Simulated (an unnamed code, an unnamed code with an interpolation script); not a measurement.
## G0W0 band structure of TlGaTe2 (I4/mcm)

G0W0 gives levels on a mesh alone; what do the bands of TlGaTe2 (I4/mcm) look like between the points?

Program: the unnamed code. Level of theory: LDA, Wannier functions and G0W0, plane waves, PAW. Results are calculated unless marked as measured.

### Step 1. The starting structure

It takes space group I4/mcm (No. 140, tetragonal). Conventional cell: a = 8.429 Å, b = 8.429 Å, c = 6.865 Å, α = 90.00°, β = 90.00°, γ = 90.00°. Nearest to Tl lie 2 Tl at 3.43 Å and 8 Te at 3.57 Å. Nearest to Ga lie 4 Te at 2.66 Å. Nearest to Te lie 2 Ga at 2.66 Å and 4 Tl at 3.57 Å. Farther neighbours and most contacts between anions are not listed.

The cell and positions come from the Crystallography Open Database and are kept as given unless a step says otherwise. Spin-orbit coupling is left out unless a step names it.

### Step 2. LDA bands

Levels along a band path, at the cheap level, show where the edges lie and whether the meshes to come will hold them.

This step: DFT, LDA, plane waves, PAW; PAW set soft_1.

input.yaml reads:

```yaml
crystal:
  lattice:
    - [-4.2145, 4.2145, 3.4325]
    - [4.2145, -4.2145, 3.4325]
    - [4.2145, 4.2145, -3.4325]
  atoms:
    - { symbol: Tl, position: [0.25, 0.25, 0.0] }
    - { symbol: Tl, position: [0.75, 0.75, 0.0] }
    - { symbol: Ga, position: [0.75, 0.25, 0.5] }
    - { symbol: Ga, position: [0.25, 0.75, 0.5] }
    - { symbol: Te, position: [0.67, 0.17, 0.84] }
    - { symbol: Te, position: [0.17, 0.33, 0.5] }
    - { symbol: Te, position: [0.33, 0.83, 0.16] }
    - { symbol: Te, position: [0.83, 0.67, 0.5] }
kpoints:
  mp_grid: { grid: [4, 4, 4] }
  band_path:
    path:
      - [[0.0, 0.0, 0.0], [0.0, 0.0, 0.5], [-0.5, 0.5, 0.5], [0.0, 0.0, 0.0], [0.41583225, 0.41583225, -0.41583225]]
      - [[-0.41583225, 0.58416775, 0.41583225], [-0.5, 0.5, 0.5]]
      - [[0.0, 0.0, 0.5], [0.25, 0.25, 0.25], [0.0, 0.5, 0.0], [0.0, 0.0, 0.0]]
    npoints: 10
hamiltonian:
  xc: lda
  pseudopotentials: { kind: paw, paw: { folder: soft_1 }, xc_functional: pbe }
scf:
  occupations: { method: fermi_dirac, width: 0.02 }
  n_extra_bands: 129
output:
  eigenvalues: true
  forces: true
  stress: true
  fatbands: true
  write_density: true
  write_potential: true
  elf: true
  volumetric_format: npy
```

Run with:

```console
$ dft run input.yaml --threads 2 --pin off --max-ram 92160MiB --backend cuda --events-out ev --progress --plain --runs-dir out --devices 1 --max-vram 13GiB
```

Numbers of over 12 decimals in the logs are rounded to 6 here.

What it wrote:

```text
scf.n_extra_bands = 129 over 58 filled bands (N_el = 116.0): the run solves 187 bands
GPUs: using 1 of 1 available (devices: 1).
Engine: dft, x86_64-unknown-linux-gnu
Pseudopotentials: kind: paw
Pseudopotential: Tl, paw, valence charge 13, recommended cutoff 420 eV (normal), soft_1/Tl.paw
Pseudopotential: Ga, paw, valence charge 13, recommended cutoff 420 eV (normal), soft_1/Ga.paw
Pseudopotential: Te, paw, valence charge 16, recommended cutoff 420 eV (normal), soft_1/Te.paw
Functional definition: SPW92
  exchange = slater_x
  correlation = pw_c
device memory: the entry about to start is reckoned to put 4.9 GiB on a device that reports 54.2 GiB free (of which the cap on the GPU budget leaves the run 13.0 GiB)
GPU FFT provider: cuFFT
GPU libraries: cuBLAS 13.8.2, cuFFT 12.4.0, cuSOLVER 12.3.4
Crystal: 8 atoms, lattice volume = 243.872 Å³
Basis set: ecut = 420 eV, 4723 PW (Γ)
Bands: 187, of which v1, the nominal top of the filled ones, is band 58 counted from 1 (57 counted from 0)
Symmetry: 16 space group operations
Space group: I4/mcm (ITA 140), of the structure as read, at distance tolerance 6.2e-5 Å
k-points: 13 of 64
Non-local potential: Tl, projectors of the file, l = 0: 2, l = 1: 2, l = 2: 2, l = 3: 1
Non-local potential: Ga, projectors of the file, l = 0: 2, l = 1: 2, l = 2: 3, l = 3: 1
Non-local potential: Te, projectors of the file, l = 0: 2, l = 1: 2, l = 2: 2, l = 3: 1
PAW form: soft (Blöchl's): semilocal exchange-correlation on the pseudo side does not see the compensation charge
PAW frozen core: Tl, regenerated for the run's functional, and the local potential with it (the file was generated under x = pbe(κ = 0.804, μ = 0.219515), c = pbe(β = 0.066725))
PAW frozen core: Ga, regenerated for the run's functional, and the local potential with it (the file was generated under x = pbe(κ = 0.804, μ = 0.219515), c = pbe(β = 0.066725))
PAW frozen core: Te, regenerated for the run's functional, and the local potential with it (the file was generated under x = pbe(κ = 0.804, μ = 0.219515), c = pbe(β = 0.066725))
PAW one-centre angular grid: Tl, 590 points (default); XC on 64 Gauss nodes
PAW one-centre angular grid: Ga, 590 points (default); XC on 64 Gauss nodes
PAW one-centre angular grid: Te, 590 points (default); XC on 64 Gauss nodes
Initial density: superposition of atomic densities (chi_scale 0.1, normalization cell, long waves kept (reshape's long-wave potential 0.03 eV rms))
Initial wavefunctions: pseudopotential atomic-orbital guess
GPU buffer pool allocated for 110592 grid points (all kernels)
GPU transforms: local potential and band sums: pruned to the plane-wave sphere, on 45×45×45
Functional: x = slater, c = lda
SCF iter   1: F=—  HF=-57022.297144 eV  |F-HF|=—  |Δ(HF+E_count)|=         —  Δρ=2.32e-2  dr2=1.37e0  ethr=3.10e-3  ⟨swp⟩=6.0  Hψ=12597  notcnv=0  defer=1392
preconditioner: auto → Resta (q_TF=auto, 2.411 Å⁻¹)  ε∞=1.5  [insulator: Δε(μ)=0.079 eV  Ē_g=28.027 eV  σ=0.020 eV  W_gap=0.76  n_scr=62 (ndim 8)  ℏωp=20.7 eV  f_vac=0.000  D(μ)=0.33/eV (n_scr^D=0)  ε∞_Penn≈1.5]
SCF iter   2: F=—  HF=-57021.877086 eV  |F-HF|=—  |Δ(HF+E_count)|=   4.20e-1  Δρ=1.11e-2  dr2=1.95e-1  ethr=1.18e-3  ⟨swp⟩=2.0  Hψ=2897  notcnv=0  defer=1587
SCF iter   3: F=—  HF=-57021.837810 eV  |F-HF|=—  |Δ(HF+E_count)|=   3.93e-2  Δρ=2.07e-3  dr2=6.22e-3  ethr=1.68e-4  ⟨swp⟩=2.0  Hψ=1075  notcnv=0  defer=1587
SCF iter   4: F=—  HF=-57021.838136 eV  |F-HF|=—  |Δ(HF+E_count)|=   3.26e-4  Δρ=5.72e-4  dr2=5.26e-4  ethr=5.36e-6  ⟨swp⟩=2.0  Hψ=1424  notcnv=0  defer=1587
SCF iter   5: F=—  HF=-57021.837097 eV  |F-HF|=—  |Δ(HF+E_count)|=   1.04e-3  Δρ=1.85e-4  dr2=7.14e-5  ethr=4.53e-7  ⟨swp⟩=2.0  Hψ=1333  notcnv=0  defer=1587
SCF iter   6: F=—  HF=-57021.837584 eV  |F-HF|=—  |Δ(HF+E_count)|=   4.87e-4  Δρ=3.98e-5  dr2=3.15e-6  ethr=6.15e-8  ⟨swp⟩=2.0  Hψ=2375  notcnv=0  defer=1587
SCF iter   7: F=—  HF=-57021.837584 eV  |F-HF|=—  |Δ(HF+E_count)|=   3.58e-7  Δρ=8.35e-6  dr2=1.41e-7  ethr=2.71e-9  ⟨swp⟩=2.0  Hψ=1191  notcnv=0  defer=1587
SCF iter   8: F=-57021.837584 eV  HF=-57021.837584 eV  |F-HF|=7.90e-9  |Δ(HF+E_count)|=   9.58e-9  Δρ=1.86e-6  dr2=1.06e-8  ethr=8.62e-11  ⟨swp⟩=21.8  Hψ=28268  notcnv=0
SCF 1 converged in 8 iterations: F = -57021.837584 eV  dr2 = 1.06e-8
[...]
device memory: the entry about to start is reckoned to put 4.4 GiB on a device that reports 58.8 GiB free (of which the cap on the GPU budget leaves the run 13.0 GiB)
NSCF: frozen V_eff on 83 k-points
SCF converged after 8 iterations
Free energy (F): -57021.837584 eV
Harris-Foulkes:  -57021.837584 eV  (|F-HF|=7.90e-9)
Internal energy: -57021.837583 eV  (E = F + TS)
E sigma→0 (E₀):  -57021.837584 eV
Entropy (-TS):   -0.000001 eV (-0.000 meV/atom)
Fermi energy:    8.080088 eV
--- Per-component energies (eV) ---
  E_band       = -1224.987519
  E_kinetic    = 1447.766892
  E_local      = -11726.204350  (includes V_loc(G=0)·N_el)
  E_nonlocal   = 741.373017
  E_hartree    = 5989.038723
  E_xc         = -983.184391
  E_vxc        = -770.788648  (∫ρ·V_xc dr)
  E_paw        = -41680.164844  (= ΣΔE_a)
  E_vpaw       = -2895.209761  (= ΣTr[D̂ρ^β])
  E_aug_tail   = -0.000247  (compensation charges beyond the density's cutoff)
  E_ewald      = -10816.351031
  E_core_change = 5.888649  (= ΣΔE_core)
  E_smearing   = -0.000001  (= −TS)
  E_closure    = 0.000000  (closes the sum)
  Σ components = -57021.837584   (vs F -57021.837584, Δ=0.00e0)
--- Forces (eV/Å), atoms counted from 1 ---
  atom   1  Tl    -0.00000000     0.00000000     0.00000000
  atom   2  Tl     0.00000000    -0.00000000     0.00000000
  atom   3  Ga     0.00000000     0.00000000     0.00000000
  atom   4  Ga    -0.00000000     0.00000000     0.00000000
  atom   5  Te    -0.04109394    -0.04109394     0.00000000
  atom   6  Te     0.04109394    -0.04109394     0.00000000
  atom   7  Te     0.04109394     0.04109394     0.00000000
  atom   8  Te    -0.04109394     0.04109394     0.00000000
  max |Σ_I F_I| component: 2.78e-17 eV/Å
--- Stress (GPa, compression-positive) ---
       -1.917197       0.000000       0.000000
        0.000000      -1.917197      -0.000000
        0.000000       0.000000      -2.664760
  P = ⅓ Tr σ = -2.1664 GPa (-21.664 kbar)
--- Band table (eV; the first three rows and the last of 13) ---
  k-point 0: bands = [... 54 lower, 6.8892, 6.8892, 7.0821, 7.2511, 10.1631, 10.6693, 10.8143, 11.0213, ... 125 higher]
  k-point 1: bands = [... 54 lower, 6.2273, 7.0345, 7.1770, 7.4819, 9.5450, 9.5864, 9.9747, 10.9529, ... 125 higher]
  k-point 2: bands = [... 54 lower, 6.3001, 7.0340, 7.0539, 7.0705, 8.9360, 9.1447, 9.8021, 9.9999, ... 125 higher]
  k-point 12: bands = [... 54 lower, 6.4768, 6.4768, 7.4424, 7.8961, 8.2641, 9.1932, 10.6162, 10.6424, ... 125 higher]
```

Elapsed: 18 s, on 1 × NVIDIA H100 80GB HBM3 (shared by 6 runs) with 2 threads of AMD EPYC 7R13 (Zen 3), shared host; peak memory 1.2 GiB.

This step gave:

| Property | Result |
| --- | --- |
| pressure | -2.166 GPa |
| filled bands | 58 |
| gap | 0.2279 eV |
| valence top at | M |
| conduction bottom at | k = (0.125, 0.125, 0.375) |
| least direct gap | 0.3439 eV |

The gap is indirect, with the least direct gap 0.12 eV higher.

The electronic bands at the labelled points (eV, zero at the top of the highest nominally filled band):

```csv
point,band 55,band 56,band 57,band 58,band 59,band 60,band 61,band 62
Γ,-1.01,-1.01,-0.81,-0.65,2.27,2.77,2.92,3.13
halfway,-1.67,-0.86,-0.72,-0.41,1.65,1.69,2.08,3.06
X,-1.60,-0.86,-0.84,-0.83,1.04,1.25,1.91,2.10
halfway,-1.43,-1.23,-0.94,-0.39,0.58,0.87,2.32,2.41
M,-1.42,-1.42,-0.45,0.00,0.37,1.30,2.72,2.75
halfway,-1.50,-1.25,-1.01,-0.58,1.04,1.48,2.14,2.96
Γ,-1.01,-1.01,-0.81,-0.65,2.27,2.77,2.92,3.13
halfway,-1.09,-1.09,-0.82,-0.68,1.17,2.46,2.55,2.55
Z,-1.28,-1.28,-0.48,-0.02,0.36,1.76,1.93,1.96
jump to Z0,-1.28,-1.28,-0.48,-0.02,0.36,1.76,1.93,1.96
halfway,-1.40,-1.40,-0.46,0.00,0.34,1.43,2.35,2.35
M,-1.42,-1.42,-0.45,0.00,0.37,1.30,2.72,2.75
jump to X,-1.60,-0.86,-0.84,-0.83,1.04,1.25,1.91,2.10
halfway,-1.44,-1.32,-0.72,-0.52,0.23,1.89,2.06,2.75
P,-1.35,-1.35,-0.87,-0.87,1.18,1.18,3.26,3.26
halfway,-1.44,-1.44,-0.96,-0.96,1.28,1.28,3.05,3.05
N,-1.15,-1.15,-0.95,-0.95,1.32,1.32,2.67,2.67
halfway,-1.50,-1.17,-1.15,-0.58,1.53,2.41,2.57,2.80
Γ,-1.01,-1.01,-0.81,-0.65,2.27,2.77,2.92,3.13
```

Electrostatic potential energy in the ac plane of the conventional cell at fractional y = 0.000, with atoms of Tl and Ga within 0.2 Å of it. With pseudopotentials it is smooth inside the atoms' cores, unlike the true potential.

Values in eV, 10 rows by 16 columns, each cell a mean:
```
  4   8  11  11  11   9   9   7   7   8   9  10  11  11   9   5
-29 -12   7  11  11  10   3   6   9   1   8  11  11   9  -4 -26
-34 -26   4  11  12   9   0  19  21   5   7  11  11   8 -16 -35
-21  -6   8  11  11  10   4   3   4   2   9  11  11  10   1 -18
  7   9  11  11  10   9   9   9   9   9   9  10  11  11  10   8
  4   8  11  11  11   9   9   7   7   8   9  10  11  11   9   5
-29 -12   7  11  11  10   3   6   9   1   8  11  11   9  -4 -26
-34 -26   4  11  12   9   0  19  21   5   7  11  11   8 -16 -35
-21  -6   8  11  11  10   4   3   4   2   9  11  11  10   1 -18
  7   9  11  11  10   9   9   9   9   9   9  10  11  11  10   8
```
Columns run along a (8.4 Å; values clipped at the 3rd and 97th percentile), rows up along c (6.9 Å), edges of the conventional cell, whose origin can differ from the input's. Atoms in or near the plane, at fractional coordinates: Tl at (0.00, 0.75), Tl at (0.00, 0.25), Ga at (0.50, 0.25), Ga at (0.50, 0.75).

ELF in the ac plane of the conventional cell at fractional y = 0.000, with atoms of Tl and Ga within 0.2 Å of it. It is the smooth field of the valence electrons, not physical close to the nuclei.

Ten even steps from '0' (0.05) to '9' (0.59), each cell a mean:
```
221126998753246899741122
654213788754346887521356
566311356643335664212565
036520134430014442014651
116620024420003431014630
036520134430014441014651
566411356543335664212565
654213688754346887521356
321126998753346899731122
110026998742236899841011
442115898754346898631234
665312577754346776412466
256410245532134553113663
016520024420013431014640
016520024420003431014640
246421245532124553113663
665312577644345776312466
442115898753346898631234
110026998742236899841011
```
Columns run along a (8.4 Å), rows up along c (6.9 Å), edges of the conventional cell, whose origin can differ from the input's. Atoms in or near the plane, at fractional coordinates: Tl at (0.00, 0.75), Tl at (0.00, 0.25), Ga at (0.50, 0.25), Ga at (0.50, 0.75).

### Step 3. Wannier functions (Ga:4s Ga:4p Te:5p Tl:6s Tl:6p) on 8×8×8

Localised functions give a small Hamiltonian that interpolates between mesh points at no cost.

This step: maximally localised Wannier functions, LDA, plane waves, PAW; PAW set soft_1.

input.yaml, the sections that differ from step 2:

```yaml
kpoints:
  mp_grid: { grid: [4, 4, 4] }
scf:
  occupations: { method: fixed }
  n_extra_bands: 129
output:
  wannier:
    kmesh: [8, 8, 8]
    projections:
      - { species: Ga, l: s, shell: 4 }
      - { species: Ga, l: p, shell: 4 }
      - { species: Te, l: p, shell: 5 }
      - { species: Tl, l: s, shell: 6 }
      - { species: Tl, l: p, shell: 6 }
    minimise: true
    write_hr: true
    seedname: w
    conv_tol: 1.0e-06
    max_iter: 20000
    stability_check: false
    disentanglement:
      window: [0.69, 16.18]
      frozen_window: [0.69, 11.12]
      conv_tol: 1.0e-08
# crystal, hamiltonian: as in step 2
```

What it wrote:

```text
[...]
GPUs: using 1 of 1 available (devices: 1).
[...]
GPU FFT provider: cuFFT
GPU libraries: cuBLAS 13.8.2, cuFFT 12.4.0, cuSOLVER 12.3.4
Crystal: 8 atoms, lattice volume = 243.872 Å³
Basis set: ecut = 420 eV, 4723 PW (Γ)
Bands: 187, of which v1, the nominal top of the filled ones, is band 58 counted from 1 (57 counted from 0)
Symmetry: 16 space group operations
[...]
k-points: 13 of 64
[...]
GPU buffer pool allocated for 110592 grid points (all kernels)
[...]
SCF iter   1: F=—  HF=-57022.296685 eV  |F-HF|=—  |Δ(HF+E_count)|=         —  Δρ=2.32e-2  dr2=1.37e0  ethr=3.10e-3  ⟨swp⟩=4.9  Hψ=8762  notcnv=0  defer=1647
[...]
SCF iter   8: F=-57021.837584 eV  HF=-57021.837584 eV  |F-HF|=3.81e-9  |Δ(HF+E_count)|=   3.60e-8  Δρ=3.32e-6  dr2=2.42e-8  ethr=8.62e-11  ⟨swp⟩=15.4  Hψ=26358  notcnv=0
SCF 1 converged in 8 iterations: F = -57021.837584 eV  dr2 = 2.42e-8
[...]
NSCF: frozen V_eff on 13 k-points
the band table was solved once the SCF had ended and its energy, with any forces and stress, was formed, with the checks that follow a solve (8401 applications of the Hamiltonian). They found nothing against the state; the energy, forces and stress were not computed again (output.eigenvalues in the input reference)
[...]
the Wannier pass solved 63 of the 512 points of its mesh, and has the states at the others by symmetry: states obtained by the crystal's operations at points that were solved too leave a residual of 4.95e-13 eV (read by the count's bands and the next), within 6.67e-6 eV
SCF converged after 8 iterations
Free energy (F): -57021.837584 eV
[...]
Internal energy: -57021.837584 eV  (E = F + TS)
E sigma→0 (E₀):  -57021.837584 eV
Fermi energy:    7.896086 eV
[...]
--- Band table (eV; the first three rows and the last of 13) ---
  k-point 0: bands = [... 54 lower, 6.8892, 6.8892, 7.0821, 7.2511, 10.1631, 10.6693, 10.8143, 11.0213, ... 125 higher]
  k-point 1: bands = [... 54 lower, 6.2273, 7.0345, 7.1770, 7.4819, 9.5449, 9.5864, 9.9747, 10.9529, ... 125 higher]
  k-point 2: bands = [... 54 lower, 6.3001, 7.0340, 7.0539, 7.0705, 8.9360, 9.1447, 9.8021, 9.9999, ... 125 higher]
  k-point 12: bands = [... 54 lower, 6.4768, 6.4768, 7.4424, 7.8961, 8.2640, 9.1932, 10.6162, 10.6424, ... 125 higher]
Wannier search: line search 1 of at most 20000: gauge-dependent spread (as the search counts it) 20.8683057 Å², largest recent change 1.2e0 Å² against conv_tol 1.0e-6 Å², 0 stops escaped
```

Wall time 70 s (1 × NVIDIA H100 80GB HBM3 (shared by 6 runs) with 2 threads); peak memory 4.5 GiB.

This step gave:

- gauge-invariant spread: 88.75 Å²
- diagonal spread: 0.04523 Å²
- off-diagonal spread: 18.43 Å²
- total spread: 107.2 Å²
- least projectability: 0.2193
- localisation steps: 47
- disentanglement steps: 118
- r.m.s. interpolation error: 6.84e-4 eV
- r.m.s. error near the gap: 8.86e-4 eV

Near the gap the model misses directly solved bands by 0.9 meV r.m.s. and by 7 meV at most in the window tested. This tests the starting bands, not the corrections carried with them.

Wannier functions, by row:

```csv
function,x (Å),y (Å),z (Å),spread (Å²),nearest atom,distance (Å)
1,0,4.214,1.716,2.965,Ga3,0
2,4.214,0,1.716,2.965,Ga4,0
3,0,4.215,1.716,5.623,Ga3,0
4,0,4.215,1.716,4.781,Ga3,0
5,0,4.215,1.716,4.781,Ga3,0
6,4.214,0,1.716,5.623,Ga4,0
7,4.215,0,1.716,4.781,Ga4,0
8,4.215,0,1.716,4.781,Ga4,0
9,1.501,5.716,0,2.95,Te5,0.096
10,1.551,5.709,0,2.98,Te5,0.133
11,1.495,5.765,0,2.98,Te5,0.133
12,2.713,1.501,0,2.95,Te6,0.096
13,2.664,1.495,0,2.98,Te6,0.133
14,2.72,1.551,0,2.98,Te6,0.133
15,2.713,-1.501,3.432,2.95,Te7,0.096
16,2.664,-1.495,3.433,2.98,Te7,0.133
17,2.72,-1.551,3.433,2.98,Te7,0.133
18,1.501,2.713,3.432,2.95,Te8,0.096
19,1.551,2.72,3.433,2.98,Te8,0.133
20,1.495,2.664,3.432,2.98,Te8,0.133
21,0,0,1.716,2.22,Tl1,0
22,0,0,5.149,2.22,Tl2,0
23,0,0,1.716,5.864,Tl1,0
24,0,0,1.716,4.779,Tl1,0
25,0,0,1.716,4.779,Tl1,0
26,0,0,5.149,5.864,Tl2,0
27,0,0,5.149,4.779,Tl2,0
28,0,0,5.149,4.779,Tl2,0
```

Frozen up to 3.23 eV; above it the model need not follow the bands. The electronic bands at the labelled points (eV, zero at the valence-band top):

```csv
point,band 55,band 56,band 57,band 58,band 59,band 60,band 61,band 62
Γ,-1.01,-1.01,-0.81,-0.65,2.27,2.77,2.92,3.13
halfway,-1.67,-0.86,-0.72,-0.41,1.65,1.69,2.08,3.06
X,-1.60,-0.86,-0.84,-0.83,1.04,1.25,1.91,2.10
halfway,-1.43,-1.23,-0.94,-0.39,0.58,0.87,2.32,2.41
M,-1.42,-1.42,-0.45,0.00,0.37,1.30,2.72,2.75
halfway,-1.50,-1.25,-1.01,-0.58,1.04,1.48,2.14,2.96
Γ,-1.01,-1.01,-0.81,-0.65,2.27,2.77,2.92,3.13
halfway,-1.09,-1.09,-0.82,-0.68,1.17,2.46,2.55,2.55
Z,-1.28,-1.28,-0.48,-0.02,0.36,1.76,1.93,1.97
jump to Z0,-1.28,-1.28,-0.48,-0.02,0.36,1.76,1.93,1.97
halfway,-1.40,-1.40,-0.46,0.00,0.34,1.43,2.35,2.35
M,-1.42,-1.42,-0.45,0.00,0.37,1.30,2.72,2.75
jump to X,-1.60,-0.86,-0.84,-0.83,1.04,1.25,1.91,2.10
halfway,-1.44,-1.32,-0.72,-0.52,0.23,1.89,2.06,2.75
P,-1.35,-1.35,-0.87,-0.87,1.18,1.18,3.27,3.27
halfway,-1.44,-1.44,-0.96,-0.96,1.28,1.28,3.05,3.05
N,-1.15,-1.15,-0.95,-0.95,1.32,1.32,2.67,2.67
halfway,-1.50,-1.17,-1.15,-0.58,1.53,2.41,2.57,2.80
Γ,-1.01,-1.01,-0.81,-0.65,2.27,2.77,2.92,3.13
```

The same for Kohn-Sham, solved directly:

```csv
point,band 55,band 56,band 57,band 58,band 59,band 60,band 61,band 62
Γ,-1.01,-1.01,-0.81,-0.65,2.27,2.77,2.92,3.13
X,-1.60,-0.86,-0.84,-0.83,1.04,1.25,1.91,2.10
M,-1.42,-1.42,-0.45,0.00,0.37,1.30,2.72,2.75
Γ,-1.01,-1.01,-0.81,-0.65,2.27,2.77,2.92,3.13
Z,-1.28,-1.28,-0.48,-0.02,0.36,1.76,1.93,1.96
Z0,-1.28,-1.28,-0.48,-0.02,0.36,1.76,1.93,1.96
M,-1.42,-1.42,-0.45,0.00,0.37,1.30,2.72,2.75
X,-1.60,-0.86,-0.84,-0.83,1.04,1.25,1.91,2.10
P,-1.35,-1.35,-0.87,-0.87,1.18,1.18,3.26,3.26
N,-1.15,-1.15,-0.95,-0.95,1.32,1.32,2.67,2.67
Γ,-1.01,-1.01,-0.81,-0.65,2.27,2.77,2.92,3.13
```

[end of part 1 of 2]

[Paths, hosts, dates, memory and timing lines, banners, echoed tables and standing remarks are left out of the program output.]

[Logs are printed without paths, hosts, clocks, repeated set-up lines and the standing remarks that a program may print on its own settings, such as how far it seeks lower states.]

[Runs of the session that timed out or met a known fault of the program may be left out.]

[Hosts, paths, dates, database ids (printed as entryN), source tags and the programs' standing remarks are cut or masked in the printed files.]
